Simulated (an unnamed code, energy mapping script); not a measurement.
# Spin model of CrSe2 monolayer from collinear orders, part 3 of 3

Aim: the exchange couplings of CrSe2 monolayer from the energies of a few collinear orders, and the ordering temperature that they give.

PBE with U on Cr d by linear response, ortho-atomic projectors; plane waves, U on orthogonalised atomic orbitals unless named otherwise, collinear spin, no spin–orbit coupling.

So far. Step 9 (Run 6 (uncompensated ++−; cell C, 9 atoms)): The run ends ferrimagnetic, 77.40 meV a magnetic atom above the parallel order of its cell (energies taken at zero occupation width, not the printed F). Step 10 (Parallel start in cell D (12 atoms)): The run ends ferromagnetic. For each magnetic atom its energy differs from the parallel run of the first cell by 2.06 meV, an error that one common reference would have brought in.

## Step 11: Order 8: compensated ++−−, cell D of 12 atoms

Level of this step: PBE with U = 4.72 eV on Cr d, ortho-atomic projectors (unnamed code).

This order reverses 4 of the 6 neighbours at 3.53 Å, 2 of the 6 neighbours at 6.11 Å and 4 of the 6 neighbours at 7.06 Å, counted for an average magnetic atom.

The input, input.yaml:

```yaml
crystal:
  lattice:
    - [0.0, 6.110789782, 0.0]
    - [-7.056132252, 12.221579564, 0.0]
    - [0.0, 0.0, 17.853596]
  atoms:
    - { symbol: Cr, position: [0.0, 0.0, 0.5], spin: 3.0 }
    - { symbol: Cr, position: [0.0, 0.25, 0.5], spin: 3.0 }
    - { symbol: Cr, position: [0.0, 0.5, 0.5], spin: -3.0 }
    - { symbol: Cr, position: [0.0, 0.75, 0.5], spin: -3.0 }
    - { symbol: Se, position: [0.333333333, 0.0, 0.420083] }
    - { symbol: Se, position: [0.333333333, 0.25, 0.420083] }
    - { symbol: Se, position: [0.333333333, 0.5, 0.420083] }
    - { symbol: Se, position: [0.333333333, 0.75, 0.420083] }
    - { symbol: Se, position: [0.666666667, 0.75, 0.579917] }
    - { symbol: Se, position: [0.666666667, 0.0, 0.579917] }
    - { symbol: Se, position: [0.666666667, 0.25, 0.579917] }
    - { symbol: Se, position: [0.666666667, 0.5, 0.579917] }
magnetization:
  spin_polarized: true
kpoints:
  mp_grid: { grid: [12, 6, 1] }
hamiltonian:
  xc: pbe
  hubbard:
    sites:
      - { species: Cr, l: d, u_eff: 4.72 }
      - { site: 0, l: d, u_eff: 4.72, starting_ns: [{ spin: up, occupation_matrix: cr1_major }, { spin: down, occupation_matrix: cr1_minor }] }
      - { site: 1, l: d, u_eff: 4.72, starting_ns: [{ spin: up, occupation_matrix: cr1_major }, { spin: down, occupation_matrix: cr1_minor }] }
      - { site: 2, l: d, u_eff: 4.72, starting_ns: [{ spin: up, occupation_matrix: cr1_minor }, { spin: down, occupation_matrix: cr1_major }] }
      - { site: 3, l: d, u_eff: 4.72, starting_ns: [{ spin: up, occupation_matrix: cr1_minor }, { spin: down, occupation_matrix: cr1_major }] }
    projectors: ortho-atomic
    occupation_matrices:
      cr1_major:
        matrix:
          - [0.982, 0.0, 0.0, 0.0, 0.0]
          - [0.0, 0.737, 0.0, 0.0, 0.162]
          - [0.0, 0.0, 0.737, 0.162, 0.0]
          - [0.0, 0.0, 0.162, 0.859, 0.0]
          - [0.0, 0.162, 0.0, 0.0, 0.859]
      cr1_minor:
        matrix:
          - [0.054, 0.0, 0.0, 0.0, 0.0]
          - [0.0, 0.178, 0.0, 0.0, -0.088]
          - [0.0, 0.0, 0.178, -0.088, 0.0]
          - [0.0, 0.0, -0.088, 0.119, 0.0]
          - [0.0, -0.088, 0.0, 0.0, 0.119]
scf:
  occupations: { method: fermi_dirac, width: 0.05 }
output:
  eigenvalues: true
```

Run with:

```sh
> dft run input.yaml --threads 4 --pin off --max-ram 8192MiB --backend cpu --events-out ev --progress --plain --runs-dir out
```

Numbers of over 12 decimals in the logs are rounded to 6 here.

The program printed:

```text
[...]
Crystal: 12 atoms, lattice volume = 769.821 Å³
Basis set: ecut = 420 eV, 15089 PW (Γ)
Bands: 118, of which v1, the nominal top of the filled ones, is band 92 counted from 1 (91 counted from 0)
Symmetry: 4 space group operations
[...]
k-points: 28 of 72
[...]
Starting moments: Σ|m| = 12 μB on 4 of 12 sites
[...]
k-point 1 ↑: bands = [... 88 lower, -1.9854, -1.8934, -1.4938, -1.4078, -0.4676, -0.2183, 0.9765, 1.2067, ... 22 higher]
  k-point 2 ↑: bands = [... 88 lower, -1.9637, -1.6029, -1.2547, -1.1487, -1.1160, -0.5217, 1.0094, 1.1536, ... 22 higher]
  k-point 27 ↓: bands = [... 88 lower, -1.7960, -1.7960, -1.5037, -1.5037, -1.1716, -1.1716, 0.8758, 0.8758, ... 22 higher]
Occupation matrices written to <dir>
[key lines of the parts left out:]
SCF converged after 15 iterations
Magnetization: 0.0000 μB (92.0000 up, 92.0000 down)
Free energy (F): -57256.042603 eV
Fermi energy:    -1.196106 eV
```

Run time: 69 s. Hardware: 4 threads of Arm Neoverse V1, shared host; peak memory 5 GiB.

The run ends antiferromagnetic, 99.02 meV a magnetic atom above the parallel order of its cell (energies taken at zero occupation width, not the printed F).

## Step 12: Order 9: uncompensated +++−, cell D of 12 atoms

This order reverses 3 of the 6 neighbours at 3.53 Å, 2 of the 6 neighbours at 6.11 Å and 2 of the 6 neighbours at 7.06 Å, counted for an average magnetic atom.

input.yaml: that of step 11 with these lines changed.

```diff
@@ -8,3 +8,3 @@
     - { symbol: Cr, position: [0.0, 0.25, 0.5], spin: 3.0 }
-    - { symbol: Cr, position: [0.0, 0.5, 0.5], spin: -3.0 }
+    - { symbol: Cr, position: [0.0, 0.5, 0.5], spin: 3.0 }
     - { symbol: Cr, position: [0.0, 0.75, 0.5], spin: -3.0 }
@@ -29,3 +29,3 @@
       - { site: 1, l: d, u_eff: 4.72, starting_ns: [{ spin: up, occupation_matrix: cr1_major }, { spin: down, occupation_matrix: cr1_minor }] }
-      - { site: 2, l: d, u_eff: 4.72, starting_ns: [{ spin: up, occupation_matrix: cr1_minor }, { spin: down, occupation_matrix: cr1_major }] }
+      - { site: 2, l: d, u_eff: 4.72, starting_ns: [{ spin: up, occupation_matrix: cr1_major }, { spin: down, occupation_matrix: cr1_minor }] }
       - { site: 3, l: d, u_eff: 4.72, starting_ns: [{ spin: up, occupation_matrix: cr1_minor }, { spin: down, occupation_matrix: cr1_major }] }
```

The program printed:

```text
[...]
Crystal: 12 atoms, lattice volume = 769.821 Å³
Basis set: ecut = 420 eV, 15089 PW (Γ)
Bands: 118, of which v1, the nominal top of the filled ones, is band 92 counted from 1 (91 counted from 0)
Symmetry: 4 space group operations
[...]
k-points: 28 of 72
[...]
Starting moments: Σ|m| = 12 μB on 4 of 12 sites
[...]
k-point 1 ↑: bands = [... 88 lower, -2.2166, -2.1546, -2.0203, -1.8788, -1.7480, -1.3263, -1.2127, -0.2878, ... 22 higher]
  k-point 2 ↑: bands = [... 88 lower, -2.1468, -2.0550, -1.9647, -1.7824, -1.5179, -1.0933, -0.9585, -0.8813, ... 22 higher]
  k-point 27 ↓: bands = [... 88 lower, -1.6010, -1.5364, -1.2630, 0.9024, 1.3771, 3.0617, 3.0680, 3.2064, ... 22 higher]
Occupation matrices written to <dir>
[key lines of the parts left out:]
SCF converged after 23 iterations
Magnetization: 4.4871 μB (94.2436 up, 89.7564 down)
Free energy (F): -57256.133538 eV
Fermi energy:    -1.170391 eV
```

It took 2.7 min on 4 threads; peak memory 5.2 GiB; 11 min of CPU time.

The run ends ferrimagnetic, 73.47 meV a magnetic atom above the parallel order of its cell (energies taken at zero occupation width, not the printed F).

## Step 13: The fit

Each energy difference is a sum of couplings weighted by the pairs that the order reverses. A few near shells are fitted to the differences by least squares. Energies are those extrapolated to zero occupation width, not the free energies F.

Energies from the parallel order of the same cell:

```csv
order,atoms,energy (meV a magnetic atom),moments (μB),moments kept as typed,"opposed neighbours at 3.53, 6.11, 7.06 Å"
parallel in cell A,6,0.00,3.14,yes,"0, 0, 0"
compensated +− in cell A,6,116.73,3.04,yes,"4, 4, 0"
parallel in cell B,9,0.00,3.14,yes,"0, 0, 0"
uncompensated ++− in cell B,9,89.18,3.02 to 3.09,yes,"4, 0, 4"
parallel in cell C,9,0.00,3.14,yes,"0, 0, 0"
uncompensated ++− in cell C,9,77.40,3.06 to 3.11,yes,"2.67, 4, 2.67"
parallel in cell D,12,0.00,3.14,yes,"0, 0, 0"
compensated ++−− in cell D,12,99.02,3.06,yes,"4, 2, 4"
uncompensated +++− in cell D,12,73.47,3.00 to 3.12,yes,"3, 2, 2"
```

Fitted to E = −Σ J e·e over ordered pairs of unit vectors (J > 0 favours parallel moments):

```csv
pair,distance (Å),neighbours,J (meV)
Cr–Cr,3.53,6,12.2
Cr–Cr,6.11,6,2.24
Cr–Cr,7.06,6,-1.13
```

Adding the shell at 9.33 Å gives 12, 2.2, -1.1 and 0.14 meV and a mean-field temperature of 622 K.

Limits of this fit: couplings between layers, chains or clusters are absent from the fit or under 2 % of the largest, so temperatures below mark short-range order.

In mean field these couplings order at 618 K.

## Step 14: Finite temperature

Mean field ignores fluctuations and overstates the ordering temperature, so the model is also sampled. The heat capacity peaks where order sets in.

Classical unit spins with these couplings on 30×30×1 copies of a cell that holds the lowest order (900 spins), heat-bath sweeps, cooled from random directions, 1004 sweeps to settle and 3014 measured at each temperature, averaged over 4 runs.

```csv
T (K),heat capacity (k_B a spin)
74.2,1.06
127,1.05
206,1.14
259,1.28
311,1.47
364,1.77
390,1.62
443,1.24
496,0.90
549,0.72
628,0.48
680,0.40
```

The smoothed heat capacity has a broad peak at 360 K. An isotropic layer has no long-range order above 0 K, so no order parameter is shown.

## Step 15: Beside the first set of runs

The first set of orders, under PBE+U (3.5 eV), took 39 min of CPU time summed over its finished orders (seed run apart), these 38 min, beside 9.7 min for the response run.

```csv
quantity,this set,first set
"J at 3.53 Å, meV",12.2,9.59
"J at 6.11 Å, meV",2.24,2.44
"J at 7.06 Å, meV",-1.13,0.0307
```

The coupling that led in the first set goes from 9.59 to 12.2 meV.

## Step 16: Summary of results

```json
{"lowest order tried": "parallel", "largest fitted value, Cr–Cr at 3.53 Å": "12.2 meV", "ordering temperature, mean field": "618 K", "heat-capacity peak, Monte Carlo": "360 K"}
```

What this shows: Of the orders tried, CrSe2 monolayer prefers parallel moments under PBE+U (4.72 eV, computed). The coupling at 3.53 Å is 1.3 times that of the first set, at 1.2 times the CPU time. The largest fitted coupling is the Cr–Cr pair at 3.53 Å, ferromagnetic at 12 meV, across a ligand at about 90°. With 5 differences for 3 couplings the fit misses by 4.3 meV at most, a small part of the spread. In the fitted orders moments change by up to 4.3 % against the parallel run of the same cell, so their size stays put. Every order is gapless on its mesh at this level. In a metal exchange reaches farther, and a short model of fixed moments is less apt; where the compound is in fact an insulator, these couplings come from a wrongly metallic state. The fitted couplings above 2 % of the largest link the moments within layers only, where isotropic couplings give no order above 0 K. The peak at 360 K marks where short-range order sets in on this finite lattice; real ordering needs anisotropy.

[Logs and program files are shortened in this print: banners, set-up blocks, solver, clock and traceback lines can be left out without a mark of their own.]

[Logs are printed without paths, hosts, clocks, repeated set-up lines and the standing remarks that a program may print on its own settings, such as how far it seeks lower states.]

[Hosts, paths, dates, database ids (printed as entryN), source tags and the programs' standing remarks are cut or masked in the printed files.]

[Where a cell is said to come from a database of computed structures, the database is the Materials Project.]
